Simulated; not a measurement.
# Angle-resolved view of trilayer GaS

Wanted: the bands by layer, the work function or ionisation potential, and valence spectra of trilayer GaS.

Program: an electronic-structure code. Level of theory: DFT, PBEsol, plane-wave PAW, default files, scalar-relativistic. Results are calculated unless marked as measured.

## (1) The starting structure

The cell holds 12 atoms: 6 S and 6 Ga. Its edges and angles: a = 3.585 Å, b = 3.585 Å, c = 35.150 Å, α = 90.0°, β = 90.0°, γ = 120.0°. It derives from GaS. How the cell was made: sheets cut from a layered crystal; 3 sheets; fields of 0 to 0.4 V/Å follow. Regions: L1, 1 atom (1 S); L2, 1 atom (1 Ga); L3, 1 atom (1 Ga); mid, 2 atoms (2 Ga); rest, 7 atoms (5 S and 2 Ga). Vacuum lies along c.

## (2) Relaxation

The cut or typed positions aren't at rest, and spectra shift with geometry, so the relaxation comes first. A dispersion term is on, which sets the spacing of the sheets.

Contents of input.yaml:

```yaml
crystal:
  lattice:
    - [3.585, 0.0, 0.0]
    - [-1.7925, 3.104701073, 0.0]
    - [0.0, 0.0, 35.15]
  atoms:
    - { symbol: S, position: [0.666666667, 0.333333333, 0.786628734] }
    - { symbol: Ga, position: [0.333333333, 0.666666667, 0.755761024] }
    - { symbol: Ga, position: [0.333333333, 0.666666667, 0.685206259] }
    - { symbol: S, position: [0.666666667, 0.333333333, 0.654338549] }
    - { symbol: S, position: [0.333333333, 0.666666667, 0.566145092] }
    - { symbol: Ga, position: [0.666666667, 0.333333333, 0.535277383] }
    - { symbol: Ga, position: [0.666666667, 0.333333333, 0.464722617] }
    - { symbol: S, position: [0.333333333, 0.666666667, 0.433854908] }
    - { symbol: S, position: [0.666666667, 0.333333333, 0.345661451] }
    - { symbol: Ga, position: [0.333333333, 0.666666667, 0.314793741] }
    - { symbol: Ga, position: [0.333333333, 0.666666667, 0.244238976] }
    - { symbol: S, position: [0.666666667, 0.333333333, 0.213371266] }
kpoints:
  mp_grid: { grid: [6, 6, 1] }
scf:
  occupations: { method: fermi_dirac, width: 0.02 }
  n_extra_bands: 11
hamiltonian:
  xc: pbesol
  pseudopotentials: { kind: paw }
  dispersion: d3bj
output:
  forces: true
  write_potential: true
  volumetric_format: []
relax:
  f_tol: 0.03
  max_steps: 45
```

Run with:

```bash
$ dft run input.yaml --threads 4 --pin off --max-ram 11264MiB --backend cpu --events-out ev --progress --plain --runs-dir out
```

Numbers of over 12 decimals in the logs are rounded to 6 here.

What it wrote:

```text
scf.n_extra_bands = 11 over 57 filled bands (N_el = 114.0): the run solves 68 bands
Engine: dft, aarch64-unknown-linux-gnu
Pseudopotentials: kind: paw
Pseudopotential: S, paw, valence charge 6, recommended cutoff 420 eV (normal), S.paw
Pseudopotential: Ga, paw, valence charge 13, recommended cutoff 420 eV (normal), Ga.paw
Functional definition: PBEsol
  exchange = pbesol_x
  correlation = pbesol_c
Crystal: 12 atoms, lattice volume = 391.232 Å³
Basis set: ecut = 420 eV, 7503 PW (Γ), exchange–correlation on 48×48×480 points (8 copies of the dense FFT grid, shifted against one another)
Bands: 68, of which v1, the nominal top of the filled ones, is band 57 counted from 1 (56 counted from 0)
Symmetry: 12 space group operations
Space group: P-6m2 (ITA 187), of the structure as read, at distance tolerance 7.3e-5 Å
k-points: 7 of 36 (time reversal used)
Non-local potential: S, projectors of the file, l = 0: 2, l = 1: 2, l = 2: 2
Non-local potential: Ga, projectors of the file, l = 0: 2, l = 1: 2, l = 2: 3, l = 3: 1
PAW form: soft (Blöchl's): semilocal exchange-correlation on the pseudo side does not see the compensation charge
PAW frozen core: S, regenerated for the run's functional, and the local potential with it (the file was generated under x = pbe(κ = 0.804, μ = 0.219515), c = pbe(β = 0.066725))
PAW frozen core: Ga, regenerated for the run's functional, and the local potential with it (the file was generated under x = pbe(κ = 0.804, μ = 0.219515), c = pbe(β = 0.066725))
PAW one-centre angular grid: S, 110 points (default); XC on 64 Gauss nodes
PAW one-centre angular grid: Ga, 590 points (default); XC on 64 Gauss nodes
Initial density: superposition of atomic densities (neutral atoms: chi_scale 0, normalization atom), corrected by the library's trained network
Initial wavefunctions: pseudopotential atomic-orbital guess
Functional: x = pbesol(κ = 0.804, μ = 0.123457), c = pbesol(β = 0.046)
SCF iter   1: F=—  HF=-27779.052577 eV  |F-HF|=—  |Δ(HF+E_count)|=         —  Δρ=4.21e-3  dr2=1.57e-1  ethr=1.77e-3  ⟨swp⟩=7.3  Hψ=1895  notcnv=0
preconditioner: auto → Resta (q_TF=auto, 2.221 Å⁻¹)  ε∞=3.1  [insulator: Δε(μ)=1.724 eV  Ē_g=13.938 eV  σ=0.020 eV  W_gap=1.00  n_scr=90 (ndim 8)  ℏωp=20.0 eV  f_vac=0.349  D(μ)=0.00/eV (n_scr^D=0)  ε∞_Penn≈3.1  vacuum switching on, ρ_ref=1.4e-2 e/Å³]
SCF iter   2: F=—  HF=-27779.016517 eV  |F-HF|=—  |Δ(HF+E_count)|=   3.61e-2  Δρ=1.34e-3  dr2=1.71e-2  ethr=1.38e-4  ⟨swp⟩=3.0  Hψ=965  notcnv=0  defer=35
SCF iter   3: F=—  HF=-27779.015090 eV  |F-HF|=—  |Δ(HF+E_count)|=   1.43e-3  Δρ=6.90e-4  dr2=5.10e-3  ethr=1.50e-5  ⟨swp⟩=2.4  Hψ=670  notcnv=0  defer=35
SCF iter   4: F=—  HF=-27779.014835 eV  |F-HF|=—  |Δ(HF+E_count)|=   2.55e-4  Δρ=3.38e-4  dr2=7.24e-4  ethr=4.48e-6  ⟨swp⟩=2.0  Hψ=553  notcnv=0  defer=35
SCF iter   5: F=—  HF=-27779.014918 eV  |F-HF|=—  |Δ(HF+E_count)|=   8.22e-5  Δρ=9.45e-5  dr2=3.57e-5  ethr=6.35e-7  ⟨swp⟩=2.1  Hψ=696  notcnv=0  defer=35
SCF iter   6: F=-27779.014937 eV  HF=-27779.014943 eV  |F-HF|=5.78e-6  |Δ(HF+E_count)|=   2.54e-5  Δρ=4.15e-5  dr2=5.28e-6  ethr=1.97e-8  ⟨swp⟩=11.3  Hψ=4938  notcnv=0
SCF 1 converged in 6 iterations: F = -27779.014937 eV  dr2 = 5.28e-6
  greatest PAW one-centre occupation: 0.995 electrons in one spin orbital (limit 2), on the Ga atom at site 10 (counted from 0), in its partial waves of l = 2
relax step   1: F+E_penalty+E_count = -27779.01493719 eV  Δ(F+E_penalty+E_count) = +0.000e0 eV  max|allowed force component| = 2.465e-1 eV/Å  Δτ_max = 0.0000 Å  (6 SCF iters, dr2 threshold 2.25e-5 eV, accepted)
Initial density: handed on by an earlier stage of this run
Initial wavefunctions: those handed on with the density
iter 1 solved again at ethr=1.81e-4 eV; its pass at ethr=3.10e-3 eV (dr2=2.06e-1 eV) is discarded
SCF iter   1: F=—  HF=-27779.098653 eV  |F-HF|=—  |Δ(HF+E_count)|=         —  Δρ=1.11e-2  dr2=2.12e-1  ethr=1.81e-4  ⟨swp⟩=1.7  Hψ=1799  notcnv=0  defer=31
preconditioner: auto → Resta (q_TF=auto, 2.221 Å⁻¹)  ε∞=3.0  [insulator: Δε(μ)=1.665 eV  Ē_g=14.017 eV  σ=0.020 eV  W_gap=1.00  n_scr=90 (ndim 8)  ℏωp=20.0 eV  f_vac=0.359  D(μ)=0.00/eV (n_scr^D=0)  ε∞_Penn≈3.0  vacuum switching on, ρ_ref=1.4e-2 e/Å³]
SCF iter   2: F=—  HF=-27779.074746 eV  |F-HF|=—  |Δ(HF+E_count)|=   2.39e-2  Δρ=5.51e-3  dr2=6.14e-2  ethr=1.81e-4  ⟨swp⟩=2.1  Hψ=577  notcnv=0  defer=31
SCF iter   3: F=—  HF=-27779.069497 eV  |F-HF|=—  |Δ(HF+E_count)|=   5.25e-3  Δρ=2.39e-3  dr2=2.97e-2  ethr=5.39e-5  ⟨swp⟩=3.0  Hψ=638  notcnv=0  defer=32
SCF iter   4: F=—  HF=-27779.066320 eV  |F-HF|=—  |Δ(HF+E_count)|=   3.18e-3  Δρ=2.08e-4  dr2=2.32e-4  ethr=2.60e-5  ⟨swp⟩=2.4  Hψ=595  notcnv=0  defer=32
SCF iter   5: F=—  HF=-27779.066362 eV  |F-HF|=—  |Δ(HF+E_count)|=   4.19e-5  Δρ=1.19e-4  dr2=5.55e-5  ethr=2.03e-7  ⟨swp⟩=2.0  Hψ=900  notcnv=0  defer=32
SCF iter   6: F=—  HF=-27779.066359 eV  |F-HF|=—  |Δ(HF+E_count)|=   2.34e-6  Δρ=3.86e-5  dr2=9.39e-6  ethr=4.87e-8  ⟨swp⟩=2.0  Hψ=832  notcnv=0  defer=32
SCF iter   7: F=-27779.066360 eV  HF=-27779.066360 eV  |F-HF|=1.52e-7  |Δ(HF+E_count)|=   1.02e-6  Δρ=1.33e-5  dr2=7.76e-7  ethr=3.33e-9  ⟨swp⟩=10.9  Hψ=4642  notcnv=0
SCF 2 converged in 7 iterations: F = -27779.066360 eV  dr2 = 7.76e-7
  greatest PAW one-centre occupation: 0.995 electrons in one spin orbital (limit 2), on the Ga atom at site 1 (counted from 0), in its partial waves of l = 2
relax step   2: F+E_penalty+E_count = -27779.06636023 eV  Δ(F+E_penalty+E_count) = -5.142e-2 eV  max|allowed force component| = 3.365e-2 eV/Å  Δτ_max = 0.1944 Å  (7 SCF iters, dr2 threshold 3.80e-6 eV, accepted)
SCF iter   1: F=—  HF=-27779.108011 eV  |F-HF|=—  |Δ(HF+E_count)|=         —  Δρ=1.17e-2  dr2=2.32e-1  ethr=2.07e-3  ⟨swp⟩=5.7  Hψ=1407  notcnv=0  defer=17
preconditioner: auto → Resta (q_TF=auto, 2.221 Å⁻¹)  ε∞=3.0  [insulator: Δε(μ)=1.541 eV  Ē_g=14.030 eV  σ=0.020 eV  W_gap=1.00  n_scr=90 (ndim 8)  ℏωp=20.0 eV  f_vac=0.367  D(μ)=0.00/eV (n_scr^D=0)  ε∞_Penn≈3.0  vacuum switching on, ρ_ref=1.4e-2 e/Å³]
SCF iter   2: F=—  HF=-27779.081045 eV  |F-HF|=—  |Δ(HF+E_count)|=   2.70e-2  Δρ=5.86e-3  dr2=6.73e-2  ethr=2.04e-4  ⟨swp⟩=2.4  Hψ=689  notcnv=0  defer=32
SCF iter   3: F=—  HF=-27779.075637 eV  |F-HF|=—  |Δ(HF+E_count)|=   5.41e-3  Δρ=2.45e-3  dr2=3.79e-2  ethr=5.91e-5  ⟨swp⟩=3.1  Hψ=604  notcnv=0  defer=32
SCF iter   4: F=—  HF=-27779.071318 eV  |F-HF|=—  |Δ(HF+E_count)|=   4.32e-3  Δρ=2.23e-4  dr2=1.82e-4  ethr=3.33e-5  ⟨swp⟩=2.4  Hψ=606  notcnv=0  defer=32
SCF iter   5: F=—  HF=-27779.071311 eV  |F-HF|=—  |Δ(HF+E_count)|=   6.38e-6  Δρ=1.21e-4  dr2=5.77e-5  ethr=1.60e-7  ⟨swp⟩=2.6  Hψ=895  notcnv=0  defer=32
SCF iter   6: F=—  HF=-27779.071397 eV  |F-HF|=—  |Δ(HF+E_count)|=   8.63e-5  Δρ=2.86e-5  dr2=6.11e-6  ethr=5.06e-8  ⟨swp⟩=2.0  Hψ=846  notcnv=0  defer=32
SCF iter   7: F=—  HF=-27779.071398 eV  |F-HF|=—  |Δ(HF+E_count)|=   9.58e-7  Δρ=9.41e-6  dr2=6.91e-7  ethr=5.36e-9  ⟨swp⟩=2.0  Hψ=837  notcnv=0  defer=32
SCF iter   8: F=-27779.071399 eV  HF=-27779.071399 eV  |F-HF|=3.25e-8  |Δ(HF+E_count)|=   1.28e-7  Δρ=3.23e-6  dr2=6.04e-8  ethr=8.77e-11  ⟨swp⟩=10.0  Hψ=3855  notcnv=0
SCF 3 converged in 8 iterations: F = -27779.071399 eV  dr2 = 6.04e-8
relax step   3: F+E_penalty+E_count = -27779.07139862 eV  Δ(F+E_penalty+E_count) = -5.038e-3 eV  max|allowed force component| = 4.705e-2 eV/Å  Δτ_max = 0.1778 Å  (8 SCF iters, accepted)
SCF iter   1: F=—  HF=-27779.077859 eV  |F-HF|=—  |Δ(HF+E_count)|=         —  Δρ=4.22e-3  dr2=3.02e-2  ethr=2.51e-4  ⟨swp⟩=4.9  Hψ=1228  notcnv=0  defer=32
preconditioner: auto → Resta (q_TF=auto, 2.221 Å⁻¹)  ε∞=3.0  [insulator: Δε(μ)=1.589 eV  Ē_g=14.024 eV  σ=0.020 eV  W_gap=1.00  n_scr=90 (ndim 8)  ℏωp=20.0 eV  f_vac=0.364  D(μ)=0.00/eV (n_scr^D=0)  ε∞_Penn≈3.0  vacuum switching on, ρ_ref=1.4e-2 e/Å³]
SCF iter   2: F=—  HF=-27779.074393 eV  |F-HF|=—  |Δ(HF+E_count)|=   3.47e-3  Δρ=2.10e-3  dr2=8.72e-3  ethr=2.65e-5  ⟨swp⟩=2.3  Hψ=702  notcnv=0  defer=32
SCF iter   3: F=—  HF=-27779.073524 eV  |F-HF|=—  |Δ(HF+E_count)|=   8.69e-4  Δρ=9.37e-4  dr2=3.86e-3  ethr=7.65e-6  ⟨swp⟩=2.3  Hψ=570  notcnv=0  defer=32
SCF iter   4: F=—  HF=-27779.073090 eV  |F-HF|=—  |Δ(HF+E_count)|=   4.34e-4  Δρ=7.88e-5  dr2=3.72e-5  ethr=3.39e-6  ⟨swp⟩=2.0  Hψ=579  notcnv=0  defer=32
SCF iter   5: F=—  HF=-27779.073075 eV  |F-HF|=—  |Δ(HF+E_count)|=   1.46e-5  Δρ=3.95e-5  dr2=6.89e-6  ethr=3.26e-8  ⟨swp⟩=2.3  Hψ=850  notcnv=0  defer=32
SCF iter   6: F=—  HF=-27779.073076 eV  |F-HF|=—  |Δ(HF+E_count)|=   2.79e-7  Δρ=1.17e-5  dr2=7.75e-7  ethr=6.05e-9  ⟨swp⟩=2.0  Hψ=839  notcnv=0  defer=32
SCF iter   7: F=—  HF=-27779.073076 eV  |F-HF|=—  |Δ(HF+E_count)|=   7.46e-8  Δρ=4.22e-6  dr2=1.01e-7  ethr=8.77e-11  ⟨swp⟩=10.0  Hψ=3857  notcnv=0
SCF iter   8: F=-27779.073076 eV  HF=-27779.073076 eV  |F-HF|=6.42e-9  |Δ(HF+E_count)|=   9.12e-9  Δρ=1.32e-6  dr2=9.66e-9  ethr=8.77e-11  ⟨swp⟩=9.0  Hψ=3392  notcnv=0
SCF 4 converged in 8 iterations: F = -27779.073076 eV  dr2 = 9.66e-9
relax step   4: F+E_penalty+E_count = -27779.07307582 eV  Δ(F+E_penalty+E_count) = -1.677e-3 eV  max|allowed force component| = 2.170e-2 eV/Å  Δτ_max = 0.0618 Å  (8 SCF iters, accepted)
NSCF: frozen V_eff on 7 k-points
the band table was solved once a step of the walk had ended and its energy, with any forces and stress, was formed, with the checks that follow a solve (2352 applications of the Hamiltonian). They found nothing against the state; the energy, forces and stress were not computed again (output.eigenvalues in the input reference)
SCF converged after 8 iterations
Free energy (F): -27779.073076 eV
Harris-Foulkes:  -27779.073076 eV  (|F-HF|=6.42e-9)
Internal energy: -27779.073076 eV  (E = F + TS)
E sigma→0 (E₀):  -27779.073076 eV
Fermi energy:    2.939977 eV
--- Per-component energies (eV) ---
  E_band       = -944.401127
  E_kinetic    = 1333.818469
  E_local      = -101901.012698  (includes V_loc(G=0)·N_el)
  E_nonlocal   = 2730.173149
  E_hartree    = 50131.973347
  E_xc         = -986.710803
  E_vxc        = -871.315763  (∫ρ·V_xc dr)
  E_paw        = -15203.638750  (= ΣΔE_a)
  E_vpaw       = -2499.995541  (= ΣTr[D̂ρ^β])
  E_aug_tail   = -0.000689  (compensation charges beyond the density's cutoff)
  E_ewald      = 36113.457647
  E_disp       = -2.682311  (pairwise vdW)
  E_core_change = 5.549563  (= ΣΔE_core)
  E_smearing   = -0.000000  (= −TS)
  E_closure    = 0.000000  (closes the sum)
  Σ components = -27779.073076   (vs F -27779.073076, Δ=0.00e0)
--- Forces (eV/Å), atoms counted from 1 ---
  atom   1  S      0.00000000    -0.00000000     0.00249154
  atom   2  Ga    -0.00000000     0.00000000    -0.00295922
  atom   3  Ga    -0.00000000     0.00000000     0.00831577
  atom   4  S      0.00000000    -0.00000000    -0.01434765
  atom   5  S     -0.00000000     0.00000000     0.02170167
  atom   6  Ga     0.00000000    -0.00000000    -0.00524236
  atom   7  Ga     0.00000000    -0.00000000     0.00524236
  atom   8  S     -0.00000000     0.00000000    -0.02170167
  atom   9  S      0.00000000    -0.00000000     0.01434765
  atom  10  Ga    -0.00000000     0.00000000    -0.00831577
  atom  11  Ga    -0.00000000     0.00000000     0.00295922
  atom  12  S      0.00000000    -0.00000000    -0.00249154
  max |Σ_I F_I| component: 9.25e-17 eV/Å
--- Band table (eV; the first three rows and the last of 7) ---
  k-point 0: bands = [... 53 lower, 0.7935, 0.9754, 1.5458, 2.1578, 3.9499, 4.2411, 4.4901, 4.9276, ... 7 higher]
  k-point 1: bands = [... 53 lower, 0.4480, 1.3242, 1.6820, 2.0211, 5.0371, 5.0980, 5.1861, 5.2176, ... 7 higher]
  k-point 2: bands = [... 53 lower, -0.1268, 1.0194, 1.1073, 1.1628, 3.9832, 4.2007, 4.4348, 4.5417, ... 7 higher]
  k-point 6: bands = [... 53 lower, -0.0662, 0.2224, 0.3485, 0.3901, 3.9379, 4.1811, 4.4321, 5.4818, ... 7 higher]
--- Relaxed structure (4 steps of the walk, 4 accepted, 0 SCFs on fresh bases) ---
  F+E_penalty+E_count = -27779.07307582 eV   max|allowed force component| = 2.170e-2 eV/Å
  atoms:
    - { symbol: S, position: [0.666667, 0.333333, 0.777735] }
    - { symbol: Ga, position: [0.333333, 0.666667, 0.747241] }
    - { symbol: Ga, position: [0.333333, 0.666667, 0.678291] }
    - { symbol: S, position: [0.666667, 0.333333, 0.647962] }
    - { symbol: S, position: [0.333333, 0.666667, 0.564711] }
    - { symbol: Ga, position: [0.666667, 0.333333, 0.534427] }
    - { symbol: Ga, position: [0.666667, 0.333333, 0.465573] }
    - { symbol: S, position: [0.333333, 0.666667, 0.435289] }
    - { symbol: S, position: [0.666667, 0.333333, 0.352038] }
    - { symbol: Ga, position: [0.333333, 0.666667, 0.321709] }
    - { symbol: Ga, position: [0.333333, 0.666667, 0.252759] }
    - { symbol: S, position: [0.666667, 0.333333, 0.222265] }
```

Run time: 21 s. Hardware: 4 threads of Arm Neoverse V1, shared host; peak memory 0.89 GiB; 82 s of CPU time.

Relaxation path:

| step | energy less that of the first step (eV) | largest force component (eV/Å) |
| --- | --- | --- |
| 1 | 0.0000 | 0.2465 |
| 2 | -0.0514 | 0.0336 |
| 3 | -0.0565 | 0.0470 |
| 4 | -0.0581 | 0.0217 |

Forces are held to the 12 operations that the run works with; a distortion that breaks them can't arise in this run.

The atoms that moved most (Å):

| atom | dx | dy | dz | length |
| --- | --- | --- | --- | --- |
| S12 | 0.000 | 0.000 | 0.313 | 0.313 |
| S1 | 0.000 | 0.000 | -0.313 | 0.313 |
| Ga2 | 0.000 | 0.000 | -0.299 | 0.299 |
| Ga11 | 0.000 | 0.000 | 0.299 | 0.299 |
| Ga3 | 0.000 | 0.000 | -0.243 | 0.243 |
| Ga10 | 0.000 | 0.000 | 0.243 | 0.243 |
| S4 | 0.000 | 0.000 | -0.224 | 0.224 |
| S9 | 0.000 | 0.000 | 0.224 | 0.224 |

A gap read on the k-mesh alone can miss the band edges.

This step gave:

- free energy: -27779.0731 eV
- Fermi energy: 2.940 eV
- symmetry operations: 12
- gap on the k-mesh: 1.586 eV
- ionisation potential, upper face: 5.652 eV
- upper vacuum level less the lowest empty level (Kohn–Sham affinity): 4.066 eV
- ionisation potential, lower face: 5.652 eV

The relaxation ends 4.8 meV an atom lower, with a largest force component of 0.022 eV/Å.

## (3) Bands by layer

The main run: bands along the zone's path, each state's share in the top and middle regions, the DOS and the planar potential.

Contents of input.yaml:

```yaml
crystal:
  lattice:
    - [3.5850000002, 0.0, 0.0]
    - [-1.7925000001, 3.1047010728, 0.0]
    - [0.0, 0.0, 35.15]
  atoms:
    - { symbol: S, position: [0.6666666667, 0.3333333333, 0.7777345789] }
    - { symbol: Ga, position: [0.3333333333, 0.6666666667, 0.7472412892] }
    - { symbol: Ga, position: [0.3333333333, 0.6666666667, 0.6782910798] }
    - { symbol: S, position: [0.6666666667, 0.3333333333, 0.6479621714] }
    - { symbol: S, position: [0.3333333333, 0.6666666667, 0.5647114331] }
    - { symbol: Ga, position: [0.6666666667, 0.3333333333, 0.5344265706] }
    - { symbol: Ga, position: [0.6666666667, 0.3333333333, 0.4655734294] }
    - { symbol: S, position: [0.3333333333, 0.6666666667, 0.4352885669] }
    - { symbol: S, position: [0.6666666667, 0.3333333333, 0.3520378286] }
    - { symbol: Ga, position: [0.3333333333, 0.6666666667, 0.3217089202] }
    - { symbol: Ga, position: [0.3333333333, 0.6666666667, 0.2527587108] }
    - { symbol: S, position: [0.6666666667, 0.3333333333, 0.2222654211] }
kpoints:
  mp_grid: { grid: [12, 12, 1] }
scf:
  occupations: { method: fermi_dirac, width: 0.02 }
  n_extra_bands: 14
hamiltonian:
  xc: pbesol
  pseudopotentials: { kind: paw }
output:
  forces: true
  write_potential: true
  volumetric_format: []
  dos:
    projected: true
    de: 0.05
    e_range: [-30, 12]
    method: { smearing: { sigma: 0.12, scheme: gaussian } }
  eigenstates:
    kpoints:
      - [0.33333333, 0.33333333, 0.0]
      - [0.3125, 0.3125, 0.0]
      - [0.29166667, 0.29166667, 0.0]
      - [0.27083333, 0.27083333, 0.0]
      - [0.25, 0.25, 0.0]
      - [0.22916667, 0.22916667, 0.0]
      # [... 30 more points ...]
      - [0.375, 0.25, 0.0]
      - [0.35416667, 0.29166667, 0.0]
    e_range: [-8.0, 6.0]
    unfold:
      supercell_matrix: [[1, 0, 0], [0, 1, 0], [0, 0, 1]]
      layers:
        axis: 3
        edges: [0.108467, 0.287233, 0.435031, 0.564969, 0.712766, 0.891532]
```

What it wrote:

```text
[...]
Crystal: 12 atoms, lattice volume = 391.232 Å³
Basis set: ecut = 420 eV, 7503 PW (Γ), exchange–correlation on 48×48×480 points (8 copies of the dense FFT grid, shifted against one another)
Bands: 71, of which v1, the nominal top of the filled ones, is band 57 counted from 1 (56 counted from 0)
Symmetry: 12 space group operations
[...]
k-points: 19 of 144 (time reversal used)
[...]
SCF iter   1: F=—  HF=-27776.450723 eV  |F-HF|=—  |Δ(HF+E_count)|=         —  Δρ=4.30e-3  dr2=1.47e-1  ethr=1.77e-3  ⟨swp⟩=7.0  Hψ=5422  notcnv=0  defer=4
[...]
SCF iter   8: F=-27776.414501 eV  HF=-27776.414501 eV  |F-HF|=6.76e-8  |Δ(HF+E_count)|=   4.55e-7  Δρ=3.61e-6  dr2=4.51e-8  ethr=8.77e-11  ⟨swp⟩=18.2  Hψ=12584  notcnv=0
SCF 1 converged in 8 iterations: F = -27776.414501 eV  dr2 = 4.51e-8
[...]
NSCF: frozen V_eff on 38 k-points
WARN: The output density's exchange-correlation potential varies sharply where the density is thin. Do not read a vacuum level from v_tot or v_xc, or from such a field of the output density. On a cell that repeats whose density bears no net charge and no dipole along the vacuum's axis use v_es (v_loc + v_h of the components); under efield.dipole_correction with no amplitude use v_es + v_field, which holds any externa [...]
SCF converged after 8 iterations
Free energy (F): -27776.414501 eV
[...]
Internal energy: -27776.414501 eV  (E = F + TS)
E sigma→0 (E₀):  -27776.414501 eV
Fermi energy:    2.956797 eV
[...]
--- Forces (eV/Å), atoms counted from 1 ---
  atom   1  S     -0.00000000     0.00000000     0.06465759
  atom   2  Ga     0.00000000    -0.00000000     0.03921325
  atom   3  Ga     0.00000000    -0.00000000     0.03838584
  atom   4  S     -0.00000000     0.00000000    -0.00837385
  atom   5  S      0.00000000    -0.00000000     0.02271095
  atom   6  Ga     0.00000000     0.00000000    -0.01875408
  atom   7  Ga     0.00000000     0.00000000     0.01875408
  atom   8  S      0.00000000    -0.00000000    -0.02271095
  atom   9  S     -0.00000000     0.00000000     0.00837385
  atom  10  Ga     0.00000000    -0.00000000    -0.03838584
  atom  11  Ga     0.00000000    -0.00000000    -0.03921325
  atom  12  S     -0.00000000     0.00000000    -0.06465759
  max |Σ_I F_I| component: 6.48e-17 eV/Å
--- Band table (eV; the first three rows and the last of 19) ---
  k-point 0: bands = [... 53 lower, 0.7904, 0.9741, 1.5440, 2.1562, 3.9488, 4.2396, 4.4892, 4.9270, ... 10 higher]
  k-point 1: bands = [... 53 lower, 0.6935, 1.1889, 1.6522, 2.1582, 4.4038, 4.6173, 4.8264, 5.3220, ... 10 higher]
  k-point 2: bands = [... 53 lower, 0.4452, 1.3227, 1.6801, 2.0196, 5.0358, 5.0966, 5.1850, 5.2169, ... 10 higher]
  k-point 18: bands = [... 53 lower, -0.0686, 0.2213, 0.3472, 0.3892, 3.9375, 4.1802, 4.4315, 5.4805, ... 10 higher]
```

It took 60 s on 4 threads; peak memory 1.5 GiB.

Reading the cycles: dr2 is the Hartree energy of the density residual (eV), the measure of convergence; HF is the Harris–Foulkes estimate of the energy, which meets the free energy F at convergence.

Numbers from this step:

| Quantity | Value |
| --- | --- |
| free energy | -27776.4145 eV |
| Fermi energy | 2.957 eV |
| gap on the k-mesh | 1.585 eV |
| zero of energy | valence-band maximum |
| share of occupied states in no projected shell | 0.0033 of the occupied states in the window |
| ionisation potential, upper face | 5.651 eV |
| ionisation potential, lower face | 5.651 eV |

[end of part 1 of 4]

[Logs are printed without paths, hosts, clocks, repeated set-up lines and the standing remarks that a program may print on its own settings, such as how far it seeks lower states.]

[Hosts, paths, dates, database ids (printed as entryN), source tags and the programs' standing remarks are cut or masked in the printed files.]

[Maps of the electrostatic potential energy from the program leave out the sawtooth potential of an applied field or a dipole correction, so their vacuum need not be flat; work functions include it.]
